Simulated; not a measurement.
**NMR shift of metallic Ti2Cd from a Zeeman field**

Wanted: spin susceptibility and spin part of the Knight shift of Ti2Cd, from the response to a Zeeman field.

Program: an electronic-structure code. Level of theory: DFT, PBE, plane-wave PAW, default files (PAW set soft_2), collinear spin, scalar-relativistic. Results are calculated unless marked as measured.

### Step 1. The starting structure

The structure is tetragonal, space group I4/mmm (No. 139). Conventional cell: a = 2.865 Å, b = 2.865 Å, c = 13.420 Å, α = 90.00°, β = 90.00°, γ = 90.00°. Nearest to Cd lie 4 Cd at 2.87 Å and 8 Ti at 3.11 Å. Nearest to Ti lie 8 Ti at 2.84 to 2.87 Å and 4 Cd at 3.11 Å. Farther neighbours are not listed.

Structure file:

```cif
data_structure
_symmetry_space_group_name_H-M 'P 1'
_symmetry_Int_Tables_number 1
_cell_length_a 7.0092
_cell_length_b 7.0092
_cell_length_c 7.0092
_cell_angle_alpha 156.414
_cell_angle_beta 156.414
_cell_angle_gamma 33.600
_cell_volume 55.08
loop_
_atom_site_label
_atom_site_type_symbol
_atom_site_fract_x
_atom_site_fract_y
_atom_site_fract_z
_atom_site_occupancy
Cd1 Cd 0.00000 0.00000 0.00000 1
Ti2 Ti 0.67600 0.67600 0.00000 1
Ti3 Ti 0.32400 0.32400 0.00000 1
```

The cell is an entry of the Crystallography Open Database; it need not be the form that is stable at ambient conditions.

### Step 2. The crystal in a Zeeman field

A field acting on the spins alone polarises the electrons at the Fermi level, and through exchange the cores. The spin density that this leaves at a nucleus gives the contact field (2μ₀/3) μB ρ_s, and its ratio to B is the isotropic contact shift K; the spin-dipolar anisotropy is not included. The field, 200 T, is far above laboratory fields so that the moment stands clear of numerical noise; it splits the spins by 23 meV, against a smearing of 50 meV. The net moment comes from states near the Fermi level, so the mesh must be dense.

Contents of input.yaml:

```yaml
crystal:
  lattice:
    - [-1.4325, 1.4325, 6.71]
    - [1.4325, -1.4325, 6.71]
    - [1.4325, 1.4325, -6.71]
  atoms:
    - { symbol: Cd, position: [0.0, 0.0, 0.0] }
    - { symbol: Ti, position: [0.676, 0.676, 0.0] }
    - { symbol: Ti, position: [0.324, 0.324, 0.0] }
kpoints:
  mp_grid: { grid: [21, 21, 21] }
scf:
  lower_state_search: "off"
  occupations: { method: fermi_dirac, width: 0.05 }
  convergence: { dr2_threshold: 1.0e-10 }
hamiltonian:
  xc: pbe
output:
  efg: { contact_densities: true, quadrupole_moments_barn: { Ti: 0.302 } }
  forces: false
  dos: { de: 0.02 }
  write_density: true
  write_potential: true
  elf: true
  volumetric_format: npy
magnetization:
  spin_polarized: true
  magnetic_field: 200
```

On the command line:

```sh
dft run input.yaml --threads 4 --pin off --max-ram 8192MiB --backend cpu --events-out ev --progress --plain --runs-dir out
```

Numbers of over 12 decimals in the logs are rounded to 6 here.

The log of the run:

```text
[a pick of lines, long numbers rounded; other set-up, energy and force rows are left out]
Functional definition: PBE
Basis set: ecut = 420 eV, 1099 PW (Γ), FFT grids on a1−a2, a2, a1+a3
Symmetry: 16 space group operations
k-points: 726 of 9261
SCF iter   1: F=—  HF=-13257.884536 eV  |F-HF|=—  |Δ(HF+E_count)|=         —  Δρ=4.32e-2 (↑4.32e-2 ↓4.30e-2)  dr2=2.38e1  dr2_m=2.12e-4  M=0.037 μB ∫|m|=0.037 μB  β_m=1.00  ethr=3.10e-3  ⟨swp⟩=3.9  Hψ=136899  notcnv=0
preconditioner: auto → Kerker (q_TF=auto, 2.628 Å⁻¹)  [metal: Δε(μ)=0.001 eV  Ē_g=4.727 eV  σ=0.050 eV  W_gap=0.00  n_scr=20 (ndim 8)  ℏωp=22.4 eV  f_vac=0.000  D(μ)=3.20/eV (n_scr^D=42)]
SCF iter   2: F=—  HF=-13256.288226 eV  |F-HF|=—  |Δ(HF+E_count)|=    1.60e0  Δρ=2.79e-2 (↑2.79e-2 ↓2.79e-2)  dr2=1.34e1  dr2_m=1.42e-5  M=0.047 μB ∫|m|=0.047 μB  β_m=1.00  ethr=3.10e-3  ⟨swp⟩=2.0  Hψ=74654  notcnv=0  defer=222
SCF iter   3: F=—  HF=-13254.362801 eV  |F-HF|=—  |Δ(HF+E_count)|=    1.93e0  Δρ=1.67e-2 (↑1.67e-2 ↓1.66e-2)  dr2=1.52e0  dr2_m=1.66e-6  M=0.044 μB ∫|m|=0.044 μB  β_m=0.30  ethr=3.10e-3  ⟨swp⟩=2.3  Hψ=76766  notcnv=0  defer=213
SCF iter   4: F=—  HF=-13249.528980 eV  |F-HF|=—  |Δ(HF+E_count)|=    4.83e0  Δρ=1.03e-1 (↑1.03e-1 ↓7.93e-2)  dr2=7.52e-1  dr2_m=4.10e0  M=5.490 μB ∫|m|=5.490 μB  ethr=3.10e-3  ⟨swp⟩=2.1  Hψ=64215  notcnv=0  defer=201
SCF iter   5: F=—  HF=-13252.790287 eV  |F-HF|=—  |Δ(HF+E_count)|=         —  Δρ=4.75e-2 (↑4.03e-2 ↓4.75e-2)  dr2=1.90e-1  dr2_m=9.41e-1  M=2.771 μB ∫|m|=2.780 μB  β_m=0.30  ethr=1.71e-3  ⟨swp⟩=2.1  Hψ=60606  notcnv=0  defer=832
SCF iter   6: F=—  HF=-13253.065733 eV  |F-HF|=—  |Δ(HF+E_count)|=   2.75e-1  Δρ=4.03e-2 (↑3.93e-2 ↓4.03e-2)  dr2=6.02e-2  dr2_m=7.88e-1  M=2.244 μB ∫|m|=2.254 μB  β_m=0.30  ethr=4.32e-4  ⟨swp⟩=2.1  Hψ=55306  notcnv=0  defer=745
SCF iter   7: F=—  HF=-13253.300236 eV  |F-HF|=—  |Δ(HF+E_count)|=   2.35e-1  Δρ=3.70e-2 (↑3.70e-2 ↓3.51e-2)  dr2=1.43e-2  dr2_m=6.55e-1  M=1.757 μB ∫|m|=1.766 μB  β_m=0.30  ethr=1.37e-4  ⟨swp⟩=2.3  Hψ=60052  notcnv=0  defer=724
SCF iter   8: F=—  HF=-13253.498455 eV  |F-HF|=—  |Δ(HF+E_count)|=   1.98e-1  Δρ=3.32e-2 (↑3.32e-2 ↓3.19e-2)  dr2=1.25e-2  dr2_m=5.34e-1  M=1.321 μB ∫|m|=1.332 μB  β_m=0.30  ethr=3.25e-5  ⟨swp⟩=2.1  Hψ=58776  notcnv=0  defer=705
SCF iter   9: F=—  HF=-13253.659278 eV  |F-HF|=—  |Δ(HF+E_count)|=   1.61e-1  Δρ=2.85e-2 (↑2.85e-2 ↓2.78e-2)  dr2=9.57e-3  dr2_m=4.00e-1  M=1.000 μB ∫|m|=1.013 μB  β_m=0.30  ethr=2.85e-5  ⟨swp⟩=2.0  Hψ=56992  notcnv=0  defer=668
SCF iter  10: F=—  HF=-13253.781342 eV  |F-HF|=—  |Δ(HF+E_count)|=   1.22e-1  Δρ=2.41e-2 (↑2.23e-2 ↓2.41e-2)  dr2=7.56e-3  dr2_m=2.70e-1  M=0.789 μB ∫|m|=0.802 μB  β_m=0.30  ethr=2.18e-5  ⟨swp⟩=2.2  Hψ=77420  notcnv=0  defer=675
[...]
SCF iter  15: F=—  HF=-13254.023489 eV  |F-HF|=—  |Δ(HF+E_count)|=   2.38e-3  Δρ=6.11e-4 (↑6.11e-4 ↓3.89e-4)  dr2=3.04e-4  dr2_m=1.16e-4  M=0.064 μB ∫|m|=0.068 μB  β_m=0.82  ethr=2.11e-6  ⟨swp⟩=2.0  Hψ=71300  notcnv=0  defer=210
SCF iter  16: F=—  HF=-13254.023770 eV  |F-HF|=—  |Δ(HF+E_count)|=         —  Δρ=4.73e-4 (↑4.73e-4 ↓3.69e-4)  dr2=2.05e-5  dr2_m=8.67e-5  M=0.026 μB ∫|m|=0.026 μB  β_m=0.82  ethr=6.90e-7  ⟨swp⟩=5.9  Hψ=126268  notcnv=0  defer=101
SCF iter  17: F=—  HF=-13254.023830 eV  |F-HF|=—  |Δ(HF+E_count)|=   6.03e-5  Δρ=2.39e-4 (↑1.84e-4 ↓2.39e-4)  dr2=1.22e-5  dr2_m=2.20e-5  M=0.034 μB ∫|m|=0.034 μB  β_m=0.91  ethr=4.67e-8  ⟨swp⟩=2.0  Hψ=78164  notcnv=0  defer=103
SCF iter  18: F=—  HF=-13254.023865 eV  |F-HF|=—  |Δ(HF+E_count)|=   3.46e-5  Δρ=1.23e-4 (↑1.23e-4 ↓4.88e-5)  dr2=1.14e-5  dr2_m=1.80e-6  M=0.040 μB ∫|m|=0.040 μB  β_m=0.81  ethr=2.78e-8  ⟨swp⟩=2.0  Hψ=67629  notcnv=0  defer=103
SCF iter  19: F=—  HF=-13254.023857 eV  |F-HF|=—  |Δ(HF+E_count)|=   7.76e-6  Δρ=2.13e-5 (↑2.13e-5 ↓1.77e-5)  dr2=2.62e-8  dr2_m=1.87e-7  M=0.042 μB ∫|m|=0.042 μB  β_m=0.90  ethr=2.60e-8  ⟨swp⟩=2.0  Hψ=64048  notcnv=0  defer=103
SCF iter  20: F=—  HF=-13254.023860 eV  |F-HF|=—  |Δ(HF+E_count)|=   2.79e-6  Δρ=5.66e-6 (↑5.66e-6 ↓4.50e-6)  dr2=5.81e-9  dr2_m=1.25e-8  M=0.042 μB ∫|m|=0.042 μB  β_m=0.95  ethr=5.97e-11  ⟨swp⟩=2.8  Hψ=71437  notcnv=0  defer=103
SCF iter  21: F=—  HF=-13254.023860 eV  |F-HF|=—  |Δ(HF+E_count)|=   4.81e-8  Δρ=8.67e-7 (↑8.67e-7 ↓8.31e-7)  dr2=1.61e-9  dr2_m=2.09e-10  M=0.042 μB ∫|m|=0.042 μB  β_m=0.98  ethr=1.32e-11  ⟨swp⟩=2.0  Hψ=67694  notcnv=0  defer=103
SCF iter  22: F=—  HF=-13254.023860 eV  |F-HF|=—  |Δ(HF+E_count)|=  5.62e-10  Δρ=3.41e-7 (↑3.41e-7 ↓2.53e-7)  dr2=3.15e-10  dr2_m=5.84e-12  M=0.042 μB ∫|m|=0.042 μB  β_m=0.94  ethr=3.65e-12  ⟨swp⟩=2.4  Hψ=63901  notcnv=0  defer=103
SCF iter  23: F=-13254.023860 eV  HF=-13254.023860 eV  |F-HF|=2.18e-11  |Δ(HF+E_count)|=  4.37e-11  Δρ=1.06e-7 (↑1.06e-7 ↓1.05e-7)  dr2=3.35e-11  dr2_m=1.01e-12  M=0.042 μB ∫|m|=0.042 μB  β_m=0.91  ethr=1.00e-12  ⟨swp⟩=3.1  Hψ=83915  notcnv=0
SCF iter  24: F=-13254.023860 eV  HF=-13254.023860 eV  |F-HF|=0.00e0  |Δ(HF+E_count)|=  3.64e-12  Δρ=3.51e-8 (↑2.79e-8 ↓3.51e-8)  dr2=1.06e-12  dr2_m=3.50e-13  M=0.042 μB ∫|m|=0.042 μB  ethr=1.00e-12  ⟨swp⟩=1.0  Hψ=86929  notcnv=0
SCF converged after 24 iterations
Magnetization: 0.0425 μB (22.0212 up, 21.9788 down)
Absolute magnetization: 0.0425 μB (∫|ρ↑−ρ↓|, with the PAW one-centre terms)
Per-site moments (μB) at R_I (Å): [(0.00177557, 1.181813), (0.014776, 1.170290), (0.014776, 1.170290)]
Free energy (F): -13254.023860 eV
Fermi energy:    14.093700 eV
--- PAW observables at the nuclei: V_zz in 10²¹ V/m², potentials from the cell's mean, atoms counted from 1 ---
  atom   1  Cd V_zz =   -10.082303   η = 0.0000   by run symmetry: allowed
            electrostatic potential = -7709.750443 V   contact ρ = 1035951.396393 e/Å³   contact ρ_s (e/Å³): all electrons -0.013419, valence -0.013311
  atom   2  Ti V_zz =    -0.499731   η = 0.0000   by run symmetry: allowed   C_q = -3.6492 MHz
            electrostatic potential = -2532.109664 V   contact ρ = 56789.840003 e/Å³   contact ρ_s (e/Å³): all electrons -0.001870, valence +0.023236
  atom   3  Ti V_zz =    -0.499731   η = 0.0000   by run symmetry: allowed   C_q = -3.6492 MHz
            electrostatic potential = -2532.109664 V   contact ρ = 56789.840003 e/Å³   contact ρ_s (e/Å³): all electrons -0.001870, valence +0.023236
--- Band table (eV; the first three rows and the last of 1452) ---
  k-point 0 ↑: bands = ["-88.6293", "-49.6600", "-49.6600", "-49.6247", "-42.7693", "-42.6638", "-19.1446", "-18.8428", "-18.8428", "-18.7707", "-18.6964", "-18.6964", "4.4368", "4.8515", "5.8367", "5.8367", "6.1129", "6.5011", "10.4794", "10.8683", "12.6567", "13.4038", "14.0843", "15.4777", "15.4777", "15.9767", "16.7376", "16.8934"]
  k-point 1 ↑: bands = ["-88.6291", "-49.6612", "-49.6612", "-49.6244", "-42.7660", "-42.6628", "-19.1413", "-18.8615", "-18.8520", "-18.7586", "-18.7068", "-18.7033", "4.4718", "4.8895", "5.8098", "5.8209", "6.0873", "6.5815", "10.5742", "10.9314", "12.7033", "13.4379", "14.1198", "15.4286", "15.5387", "15.8635", "16.5874", "16.8757"]
  k-point 2 ↑: bands = ["-88.6286", "-49.6648", "-49.6646", "-49.6238", "-42.7564", "-42.6600", "-19.1324", "-18.8983", "-18.8784", "-18.7403", "-18.7362", "-18.7233", "4.5757", "4.9927", "5.7360", "5.7752", "6.0069", "6.8319", "10.8484", "11.1171", "12.8393", "13.5358", "14.2229", "15.2934", "15.6204", "15.6966", "16.3455", "16.8250"]
  k-point 725 ↓: bands = ["-88.6056", "-49.6377", "-49.6363", "-49.6010", "-42.7313", "-42.6272", "-19.1058", "-18.8223", "-18.8046", "-18.7303", "-18.6684", "-18.6599", "4.4780", "4.8925", "5.8359", "5.8625", "6.1243", "6.9607", "8.8409", "12.1527", "12.7454", "14.1148", "14.2421", "15.3936", "15.4315", "16.0011", "16.6980", "17.1209"]
```

Run time: 89 s. Hardware: 4 threads of Arm Neoverse V1, shared host; peak memory 1.6 GiB; 5.7 min of CPU time.

The moment is 0.0425 μB a cell, a spin susceptibility of 39.6 × 10⁻⁶ emu per mole of atoms. With 7.769 T for 1 e/Å³:

| site | nucleus | contact shift (ppm) | from valence states | rest (mostly cores) |
| --- | --- | --- | --- | --- |
| Cd | 113Cd | -521 | -517 | -4.2 |
| Ti | 47Ti | -73 | 903 | -975 |

The split depends on the files: semicore shells that they treat as valence count in the first part.

### Step 3. Is the response linear?

The shift is a ratio that holds only while the moment grows in step with the field, so the field is doubled.

input.yaml, as its differences from that of step 2:

```diff
@@ -20,9 +20,4 @@
   forces: false
-  dos: { de: 0.02 }
-  write_density: true
-  write_potential: true
-  elf: true
-  volumetric_format: npy
 magnetization:
   spin_polarized: true
-  magnetic_field: 200
+  magnetic_field: 400
```

The log of the run:

```text
[a pick of lines, long numbers rounded; other set-up, energy and force rows are left out]
[...]
Basis set: ecut = 420 eV, 1099 PW (Γ), FFT grids on a1+a3, a2+a3, a3
Symmetry: 16 space group operations
k-points: 726 of 9261
[...]
SCF converged after 22 iterations
Magnetization: 0.0835 μB (22.0418 up, 21.9582 down)
Absolute magnetization: 0.0835 μB (∫|ρ↑−ρ↓|, with the PAW one-centre terms)
Per-site moments (μB) at R_I (Å): [(0.00353027, 1.181813), (0.028972, 1.170290), (0.028972, 1.170290)]
Free energy (F): -13254.024589 eV
Fermi energy:    14.093246 eV
[...]
atom   1  Cd V_zz =   -10.077202   η = 0.0000   by run symmetry: allowed
[...]
atom   2  Ti V_zz =    -0.488716   η = 0.0000   by run symmetry: allowed   C_q = -3.5688 MHz
[...]
atom   3  Ti V_zz =    -0.488716   η = 0.0000   by run symmetry: allowed   C_q = -3.5688 MHz
[...]
```

Elapsed: 59 s, on 4 threads; peak memory 1.6 GiB; 3.8 min of CPU time.

The moment goes from 0.0425 to 0.0835 μB, a factor of 1.97, and the shift of Cd from -521 to -514 ppm. The response is linear on all sites, to 3 % of the larger of shift and valence part or 3 ppm; the largest move is +7 ppm, on Cd.

### Step 4. Other settings

Each row names what differs in the settings from the first run, the PAW files staying the same unless named (PBE, default files (PAW set soft_2), mesh 21×21×21, fermi dirac smearing of 0.05 eV, cutoff 420 eV, 200 T). Shifts in ppm; times on 4 threads of Arm Neoverse V1, shared host.

| run | time | χ_s (10⁻⁶ emu/mol) | Cd | Ti |
| --- | --- | --- | --- | --- |
| first run | 89 s | 39.6 | -521 | -73 |
| volume × 0.960 | 62 s | 37.8 | -381 | -33 |
| 100 T | 67 s | 39.7 | -523 | -75 |
| fermi dirac 0.025 eV | 67 s | 56.5 | -573 | -187 |

### Step 5. Summary of results

* 113Cd contact shift: -521 ppm
* 47Ti contact shift: -73 ppm
* spin susceptibility: 39.6 × 10⁻⁶ emu per mole of atoms

In words: The spin part of the Knight shift is -521 ppm on Cd and -73 ppm on Ti in the first run. For its size, with shifts under 60 ppm counted as 60, Ti moves most with the settings. No row of the table has a finer mesh on this cell, so the value may still hold a sampling error. Narrowing the smearing to 0.025 eV on the same mesh changes the shift of Ti by -114 ppm; a narrower smearing also needs a finer mesh, so this mixes a real change with noise. Over the rows of this table on the first cell the shift spans -573 to -521 ppm on Cd and -187 to -73 ppm on Ti. On Ti the cores give a negative part that nearly cancels the valence part, as is usual where d states carry the induced moment. 1 further run of this session (failed, refused or on trial settings) is not shown. The orbital shift is left out; on d- and f-block metals such as Ti it can be large.

[Logs are printed without paths, hosts, clocks, repeated set-up lines and the standing remarks that a program may print on its own settings, such as how far it seeks lower states.]

[Hosts, paths, dates, database ids (printed as entryN), source tags and the programs' standing remarks are cut or masked in the printed files.]
